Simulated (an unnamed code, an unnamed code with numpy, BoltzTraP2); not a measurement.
**HBr: polar coupling, polarons and model mobilities**

Aim: how strongly do carriers in HBr couple to the lattice, and what mobility can be expected? The cell was relaxed beforehand at this level; its volume lies 19.9 % under that of the starting entry.

Program: the unnamed code. Level of theory: DFT LDA, scalar-relativistic, plane waves, PAW. Results are calculated unless marked as measured.

**1. Starting point**

The structure is orthorhombic, space group Cmc2_1 (No. 36). The conventional cell has a = 5.967 Å, b = 4.984 Å, c = 5.036 Å, α = 90.00°, β = 90.00°, γ = 90.00°. Nearest to H lie 1 Br at 1.52 Å. Nearest to Br lie 1 H at 1.52 Å. Farther neighbours and most contacts between anions are not listed.

Structure file:

```cif
data_structure
_symmetry_space_group_name_H-M 'P 1'
_symmetry_Int_Tables_number 1
_cell_length_a 3.8872
_cell_length_b 3.8872
_cell_length_c 5.0365
_cell_angle_alpha 90.000
_cell_angle_beta 90.000
_cell_angle_gamma 79.742
_cell_volume 74.89
loop_
_atom_site_label
_atom_site_type_symbol
_atom_site_fract_x
_atom_site_fract_y
_atom_site_fract_z
_atom_site_occupancy
H1 H 0.03319 0.96681 0.80342 1
H2 H 0.96681 0.03319 0.30342 1
Br3 Br 0.24891 0.75109 0.01758 1
Br4 Br 0.75109 0.24891 0.51758 1
```

**2. Tighter thresholds**

The runs that follow take small differences, which need a base closer to rest than an ordinary relaxation gives.

input.yaml reads:

```yaml
crystal:
  lattice:
    - [2.9833871383, -2.4919280247, 0.0]
    - [2.9833871383, 2.4919280247, 0.0]
    - [0.0, 0.0, 5.0364781894]
  atoms:
    - { symbol: H, position: [0.0331880523, 0.9668119477, 0.8034208453] }
    - { symbol: H, position: [0.9668119477, 0.0331880523, 0.3034208453] }
    - { symbol: Br, position: [0.2489120594, 0.7510879406, 0.0175791547] }
    - { symbol: Br, position: [0.7510879406, 0.2489120594, 0.5175791547] }
kpoints:
  mp_grid: { grid: [6, 6, 6] }
hamiltonian:
  xc: lda
scf:
  occupations: { method: fixed }
output:
  forces: true
  stress: true
  eigenvalues: true
relax:
  adjacent_minimum: "off"
  f_tol: 0.001
  max_steps: 60
  cell: { stress_tol: 0.01 }
```

On the command line:

```
$ dft run input.yaml --threads 2 --pin off --max-ram 5120MiB --backend cpu --events-out ev --progress --plain --runs-dir out
```

Numbers of over 12 decimals in the logs are rounded to 6 here.

Output:

```text
Engine: dft, x86_64-unknown-linux-gnu
Pseudopotentials: kind: paw
Pseudopotential: H, paw, valence charge 1, recommended cutoff 420 eV (normal), H.paw
Pseudopotential: Br, paw, valence charge 7, recommended cutoff 420 eV (normal), Br.paw
Functional definition: SPW92
  exchange = slater_x
  correlation = pw_c
Crystal: 4 atoms, lattice volume = 74.886 Å³
Basis set: ecut = 420 eV, 1461 PW (Γ)
[...]
cell:  # Å, volume = 74.8650 Å³
    - [2.982190, -2.490530, 0.0]
    - [2.982190, 2.490530, 0.0]
    - [0.0, 0.0, 5.039896]
  atoms:
    - { symbol: H, position: [0.033136, 0.966864, 0.803365] }
    - { symbol: H, position: [0.966864, 0.033136, 0.303365] }
    - { symbol: Br, position: [0.248890, 0.751110, 0.017635] }
    - { symbol: Br, position: [0.751110, 0.248890, 0.517635] }
[key lines of the parts left out:]
SCF converged after 8 iterations
Free energy (F): -5419.864841 eV
Fermi energy:    1.079018 eV
P = ⅓ Tr σ = -0.0013 GPa (-0.013 kbar)
```

Run time: 8.7 s. Hardware: 2 threads of Intel Xeon 6975P-C (Granite Rapids), shared host; peak memory 0.42 GiB; 17 s of CPU time.

Little changed from the start: no atom moved by 0.005 Å and no cell edge by 0.1 %.

This step gave:

- free energy: -5419.8648 eV
- pressure: -0.001341 GPa
- energy per atom: -1354.9662 eV
- volume per atom: 18.72 Å³
- VBM k: 0, 0, 0
- CBM k: -0.5, -0.5, 0
- gap on the ground-state mesh: 4.315 eV
- direct gap on the ground-state mesh: 4.400 eV

**3. Effective masses**

Central differences along 13 directions give the curvature at each extremum. Two step lengths are used, which the caption names.

input.yaml reads:

```yaml
crystal:
  lattice:
    - [2.9821900549, -2.4905302199, 0.0]
    - [2.9821900549, 2.4905302199, 0.0]
    - [0.0, 0.0, 5.0398964628]
  atoms:
    - { symbol: H, position: [0.033135531, 0.966864469, 0.8033649875] }
    - { symbol: H, position: [0.966864469, 0.033135531, 0.3033649875] }
    - { symbol: Br, position: [0.2488898217, 0.7511101783, 0.0176350125] }
    - { symbol: Br, position: [0.7511101783, 0.2488898217, 0.5176350125] }
kpoints:
  mp_grid: { grid: [6, 6, 6] }
hamiltonian:
  xc: lda
scf:
  occupations: { method: gaussian, width: 0.01 }
  n_extra_bands: 10
output:
  eigenvalues: true
  eigenstates:
    kpoints:
      - [-0.5, -0.5, 0.0]
      - [-0.496202958, -0.496202958, 0.0]
      - [-0.503171042, -0.496828958, 0.0]
      - [-0.5, -0.5, 0.006416995]
      - [-0.499557351, -0.495072821, 0.0]
      - [-0.495072821, -0.499557351, 0.0]
      - [-0.497315086, -0.497315086, 0.004537501]
      - [-0.497315086, -0.497315086, -0.004537501]
      [... 204 more points cut here ...]
checkpoint:
  read: start.run
  write: ck
  compress: false
  write_wavefunctions: false
  write_every: 100000
```

Output:

```text
[...]
Crystal: 4 atoms, lattice volume = 74.865 Å³
Basis set: ecut = 420 eV, 1461 PW (Γ)
Bands: 18, of which v1, the nominal top of the filled ones, is band 8 counted from 1 (7 counted from 0)
Symmetry: 4 space group operations
[...]
k-points: 52 of 216 (time reversal used)
[...]
--- Band table (eV; the first three rows and the last of 52) ---
  k-point 0: bands = [... 4 lower, 0.3927, 0.5664, 0.6222, 1.0790, 5.4791, 6.1749, 6.9156, 8.4410, ... 6 higher]
  k-point 1: bands = [... 4 lower, 0.2867, 0.3464, 0.4387, 1.0338, 6.0543, 6.4448, 7.3338, 8.5920, ... 6 higher]
  k-point 2: bands = [... 4 lower, -0.2591, -0.1074, 0.5646, 0.9091, 7.2378, 7.3089, 8.2225, 9.0453, ... 6 higher]
  k-point 51: bands = [... 4 lower, -0.9336, -0.9336, -0.7165, -0.7165, 7.6779, 7.6779, 9.4295, 9.4295, ... 6 higher]
[key lines of the parts left out:]
SCF converged after 7 iterations
Free energy (F): -5419.864841 eV
Fermi energy:    3.236642 eV
```

Elapsed: 8.4 s, on 2 threads; peak memory 0.43 GiB.

This step gave:

```
gap                             : 4.315 eV
least direct gap at the extrema : 4.400 eV
```

Principal masses from central differences at 0.008 and 0.03 1/Å; none where several bands meet, where no mass tensor could be fitted or where the gap at the point is too small for a parabola. Band extrema:

```tsv
band	point	k1	k2	k3	valleys in the zone	degeneracy	E - E_VBM (eV)	direct gap there (eV)	m1 (m_e)	m2 (m_e)	m3 (m_e)	DOS mass of one valley (m_e)	conductivity mass (m_e)	non-parabolicity (1/eV)
conduction	Y	-0.5	-0.5	0	1	1	4.315	5.063	0.361	0.521	3.8	0.893	0.605	-
conduction	Γ	0	0	0	1	1	4.4	4.4	0.267	0.287	0.426	0.32	0.313	-
valence	Γ	0	0	0	1	1	0	4.4	0.363	3.62	3.68	1.69	0.907	-
valence	R	0	-0.5	-0.5	2	2	-0.394	5.462	-	-	-	-	-	-
```

The refined gap is 4.315 eV, within a few meV of the value on the ground-state mesh.

**4. Deformation potentials**

Levels of different cells share no zero. Differences between bands need none; single edges are taken against the potential at the nuclei.

This step: DFT LDA, scalar-relativistic, plane waves, PAW (unnamed code with numpy post-processing).

This step gave:

| Item | Value |
| --- | --- |
| conduction volume potential | 3.156 eV, from the electrostatic potential at the nuclei |
| valence volume potential | -1.853 eV, from the electrostatic potential at the nuclei |
| longitudinal constants | 14.2, 16.6, 25.2 GPa, along x, y and z of the run's Cartesian frame, ions relaxed |
| modulus for uniform scaling (Voigt) | 11.7 GPa |
| bulk modulus | 10.3 GPa |
| volume deformation potential of the gap | 5.009 eV, dE_gap/dlnV |
| pressure coefficient of the gap | -529.8 meV/GPa |

Central differences at +-0.005; hydro per unit volume strain; mean over a degenerate set; potential at the nuclei: smooth potential under a Gaussian of 0.2 Å, mean over atoms; neither reference gives absolute potentials. Deformation, by row:

```tsv
strain	band	point	kx (Å⁻¹)	ky (Å⁻¹)	kz (Å⁻¹)	dE/d(strain), from the electrostatic potential at the nuclei (eV)	the same from the deepest semicore band (eV)	lowest branch less the mean (eV)	highest branch less the mean (eV)
hydro	conduction	Y	-1.053	0	0	3.156	-	-	-
hydro	conduction	Γ	0	0	0	-2.335	-	-	-
hydro	valence	Γ	0	0	0	-1.853	-	-	-
xx	conduction	Y	-1.053	0	0	2.224	-	-	-
xx	conduction	Γ	0	0	0	-1.648	-	-	-
xx	valence	Γ	0	0	0	-4.07	-	-	-
yy	conduction	Y	-1.053	0	0	3.498	-	-	-
yy	conduction	Γ	0	0	0	-2.001	-	-	-
yy	valence	Γ	0	0	0	-0.949	-	-	-
zz	conduction	Y	-1.053	0	0	4.175	-	-	-
zz	conduction	Γ	0	0	0	-3.17	-	-	-
zz	valence	Γ	0	0	0	-0.592	-	-	-
```

One per cent more volume, by uniform scaling, moves the gap of 4.32 eV by +50 meV.

**5. Zone-centre phonons and dielectric response**

Polar scattering is set by the two dielectric constants and the longitudinal optical modes, which linear response at the zone centre gives.

This step: DFT LDA, scalar-relativistic, plane waves, PAW (unnamed code).

input.yaml, the sections that differ from step 3:

```yaml
scf:
  occupations: { method: fixed }
output:
  eigenvalues: true
phonons:
  method: dfpt
  dielectric: true
  rigid_motions: translations
# crystal, kpoints, hamiltonian: as in step 3
# checkpoint: removed
```

Output:

```text
[...]
Crystal: 4 atoms, lattice volume = 74.865 Å³
Basis set: ecut = 420 eV, 1461 PW (Γ), exchange–correlation on 54×54×72 points (8 copies of the dense FFT grid, shifted against one another)
Bands: 12, of which v1, the nominal top of the filled ones, is band 8 counted from 1 (7 counted from 0)
[... 1 set-up line as in the run before ...]
k-points: 112 of 216 (irreducible under 1 space group operation, time reversal used)
[...]
optical modes at Γ + LO–TO along q̂ = [1.0000, 0.0000, 0.0000]:
      ω (cm⁻¹)  modes    IR ((D/Å)²/amu)
[...]
optical modes at Γ + LO–TO along q̂ = [0.0000, 1.0000, 0.0000]:
      ω (cm⁻¹)  modes    IR ((D/Å)²/amu)
[...]
optical modes at Γ + LO–TO along q̂ = [0.0000, 0.0000, 1.0000]:
      ω (cm⁻¹)  modes    IR ((D/Å)²/amu)
[...]
511.22      1             0.5275
        812.63      1             0.2522
       1817.12      1            94.8432
       1846.23      1           192.6030
[key lines of the parts left out:]
SCF converged after 8 iterations
Free energy (F): -5419.864837 eV
Fermi energy:    1.079018 eV
```

The job ended after 39 s (2 threads; peak memory 0.7 GiB).

This step gave:

```
point group : mm2
```

ε∞:

```
2.80 0.00 0.00
0.00 3.91 0.00
0.00 0.00 4.32
```

ε₀ (ions relaxed, fixed cell):

```
 2.86  0.00  0.00
 0.00  5.79  0.00
 0.00  0.00 14.96
```

Born charge (rows field, columns displacement) (e), principal values of the symmetric part by kind of site:

```tsv
atom	atoms with these values	low	middle	high	mean
H1	2	0.08	0.11	2.49	0.89
Br3	2	-1.53	-1.05	-0.11	-0.89
```

In full for H1:

```
 0.11  0.00  0.00
 0.00  1.05 -0.99
 0.00 -1.37  1.53
```

Transverse modes. Infrared lines, with heights relative to the strongest:

```tsv
position (cm⁻¹)	label	IR intensity ((D/A)^2/amu), degenerate modes summed, relative
46	A2	0.0
99	A1	1.5
142	B2	0.4
449	A2	0.0
470	A1	0.3
511	B1	0.3
813	B2	0.1
1464	A1	100
1817	B2	50
```

No LO-TO term; unit eigenvectors of the mass-weighted matrix. The modes at Γ (shares of kinetic energy by element, %):

```tsv
mode	frequency (cm⁻¹)	symmetry	H %	Br %
1	0.0	-	1	99
2	0.0	-	1	99
3	0.0	-	1	99
4	46.0	A2	0	100
5	99.4	A1	1	99
6	141.8	B2	1	99
7	449.3	A2	100	0
8	470.0	A1	99	1
9	511.2	B1	99	1
10	812.6	B2	99	1
11	1464.2	A1	98	2
12	1817.1	B2	99	1
```

Displacements in mode 4 (46.0 cm⁻¹), the largest set to 1:
```
H1  -0.18  0.00  0.00
H2   0.18  0.00  0.00
Br3 -1.00  0.00  0.00
Br4  1.00  0.00  0.00
```

Displacements in mode 6 (141.8 cm⁻¹), the largest set to 1:
```
H1   0.00  0.46 -0.59
H2   0.00  0.46  0.59
Br3  0.00 -0.01 -1.00
Br4  0.00 -0.01  1.00
```

The ions raise the dielectric constant from 3.68 to 7.87, as means over the axes. At Γ itself the modes leave out the LO-TO term; with it the longitudinal polar modes lie above their transverse partners.

**6. Models fed with these numbers**

The masses and dielectric data now enter closed formulas: Feynman's polaron for polar coupling, and, with the potentials and the stiffness, relaxation times for acoustic, polar and impurity scattering.

This step: DFT LDA, scalar-relativistic, plane waves, PAW (unnamed code with numpy post-processing).

Numbers from this step:

```yaml
froehlich_estimate_of_the_gap_shift: -444 meV, zero-point, weak-coupling estimate
```

Parabolic valleys; elastic rates added, polar scattering with in-scattering (Rode's ladder). Electrons at 300 K, model:

```tsv
n = N_ionised (cm^-3)	mobility (cm²/Vs)	|S| (uV/K)	conductivity (S/cm)	power factor (uW/cm K²)
1.00e15	180	1031	0.0289	0.0307
1.00e16	174	837	0.278	0.195
1.00e17	151	650	2.41	1.02
1.00e18	103	473	16.5	3.69
1.00e19	59.2	287	94.8	7.81
1.00e20	34.1	106	546	6.15
```

Parabolic valleys; elastic rates added, polar scattering with in-scattering (Rode's ladder). Holes at 300 K, model:

```tsv
n = N_ionised (cm^-3)	mobility (cm²/Vs)	|S| (uV/K)	conductivity (S/cm)	power factor (uW/cm K²)
1.00e15	124	1116	0.0198	0.0247
1.00e16	120	920	0.193	0.163
1.00e17	106	732	1.7	0.911
1.00e18	73.4	555	11.8	3.63
1.00e19	39.1	374	62.7	8.76
1.00e20	23.3	173	373	11.1
```

Isotropic Froehlich model, one effective LO mode; binding, v, w, mass and radius near 0 K, while the mobility takes v and w at 300 K. Polarons, by row:

```tsv
carrier	Froehlich alpha	alpha hw (meV)	Feynman binding energy (meV)	v	w	model mass v²/w² (band masses)	radius (Å)	Hellwarth mobility at 300 K (cm²/Vs)
electron	1.36	187	191	3.11	2.77	1.26	12	194
hole	1.87	257	265	3.18	2.69	1.4	7.38	83.4
```

300 K, model. The mobility by carriers; values in cm²/Vs:

```tsv
carriers (cm^-3)	electron, mobility	hole, mobility
1.0e15	180	124
1.0e16	174	120
1.0e17	151	106
1.0e18	103	73.4
1.0e19	59.2	39.1
1.0e20	34.1	23.3
```

Models at n = N_ionised = 1e16 cm^-3; no intervalley or optical deformation scattering. Table of electron mobility by temperature; values in cm²/Vs:

```tsv
temperature (K)	Hellwarth polaron	acoustic	polar optical	impurity	total
100	2.9e6	1160	4.7e7	5370	748
150	21200	634	2.4e5	8680	502
200	1930	412	17300	12300	350
300	194	224	1210	20300	174
400	65.1	146	304	29200	90.9
500	34.7	104	126	38800	53
700	17.3	62.9	43.3	59900	24.4
```

Models at n = N_ionised = 1e16 cm^-3; no intervalley or optical deformation scattering. Hole mobility against temperature; values in cm²/Vs:

```tsv
temperature (K)	Hellwarth polaron	acoustic	polar optical	impurity	total
100	1.3e6	871	2.3e7	4450	571
150	9140	474	1.2e5	7270	380
200	833	308	8380	10400	261
300	83.4	168	589	17300	120
400	27.9	109	147	25000	58
500	14.9	77.9	61.1	33300	32.1
700	7.45	47	21	51600	13.9
```

Formulas: α = (e²/4πε₀ħ)(1/ε∞ − 1/ε₀)√(m/2ħω) with the density-of-states mass of one valley; Feynman's variational v and w at temperature (Ōsaka), with Hellwarth's mobility on the conductivity mass; acoustic rate ∝ D² kT g(E)/C; Brooks–Herring impurities; elastic rates added at each energy, and the polar term solved with its in-scattering on Rode's ladder of energies E ± ħω; hydrogenic level 13.6 eV · m/ε₀² on the conductivity mass. The relaxation-time rows were computed again from the same inputs, since a first pass had left out the in-scattering and read low.

The models took:

| Quantity | Value |
| --- | --- |
| masses from | DFT LDA, scalar-relativistic, plane waves, PAW  |
| coupling from | DFT LDA, scalar-relativistic, plane waves, PAW  |
| ε∞ | 3.678  |
| ε static | 7.87  |
| LO energy | 137.4 meV, effective (Hellwarth-Biaggio B) |
| longitudinal modulus | 18.7 GPa |
| potential reference | electrostatic potential at the nuclei  |
| electron DOS mass | 0.893 m_e, one valley and band |
| electron conductivity mass | 0.605 m_e |
| electron valleys or bands | 1  |
| electron deformation potential | 3.16 eV (0.5 at least) |
| hole DOS mass | 1.69 m_e, one valley and band |
| hole conductivity mass | 0.907 m_e |
| hole valleys or bands | 1  |
| hole deformation potential | 1.85 eV (0.5 at least) |

**7. Results**

* electron polaron: α = 1.36, binding 191 meV, Hellwarth mobility (polar modes) 194 cm²/Vs at 300 K
* hole polaron: α = 1.87, binding 265 meV, Hellwarth mobility (polar modes) 83.4 cm²/Vs at 300 K
* electron mobility, model, 300 K, 1e17 cm⁻³: 151 cm²/Vs
* hole mobility, model, 300 K, 1e17 cm⁻³: 106 cm²/Vs
* Fröhlich estimate of the gap shift: -444 meV, zero-point, weak-coupling estimate

What this shows: The relaxation-time mobilities include in-scattering, computed again from the inputs after a first pass without it. Both carriers couple with intermediate strength, and form large polarons of raised mass. The continuum model cannot tell whether a carrier traps itself on a few atoms, as holes do in many halides and oxides. Two models stand side by side: the polaron model dresses the carrier and counts polar modes alone, while the relaxation-time model keeps the bare mass and adds acoustic and impurity scattering, so their mobilities need not agree. Hellwarth's formula also reads low where kT is well under the phonon energy, by about 3kT/2ħω. For electrons at 300 K and 1e16 cm⁻³ the acoustic scattering limits the model's mobility. For holes at 300 K and 1e16 cm⁻³ the acoustic scattering limits the model's mobility. The pressure coefficient in the table follows from the strain along each axis, since pressure strains this cell unevenly. The masses differ strongly by direction, which one averaged mobility hides. These are closed-form models on parabolic, isotropic bands, good for trends. They leave out intervalley, optical deformation and piezoelectric scattering, so where polar coupling is weak the mobilities can be several times too high, for holes up to ten times. The order of the valleys is fragile: by their volume potentials in LDA the Γ valley drops below the Y valley at a volume change of about +1.5 %, while the starting entry lies at +24.8 %, beyond that point. Semilocal functionals usually give gaps that are too small, and light masses that are too light along with them. Spin–orbit coupling is left out, which can shift and split bands of the heavier elements. Below cubic symmetry pressure strains the axes unequally, so the pressure coefficient is built from the potentials along the axes and differs from −a/B.

[Launcher and loader lines and one remark on files are left out of these logs.]

[Logs are printed without paths, hosts, clocks, repeated set-up lines and the standing remarks that a program may print on its own settings, such as how far it seeks lower states.]

[Hosts, paths, dates, database ids (printed as entryN), source tags and the programs' standing remarks are cut or masked in the printed files.]
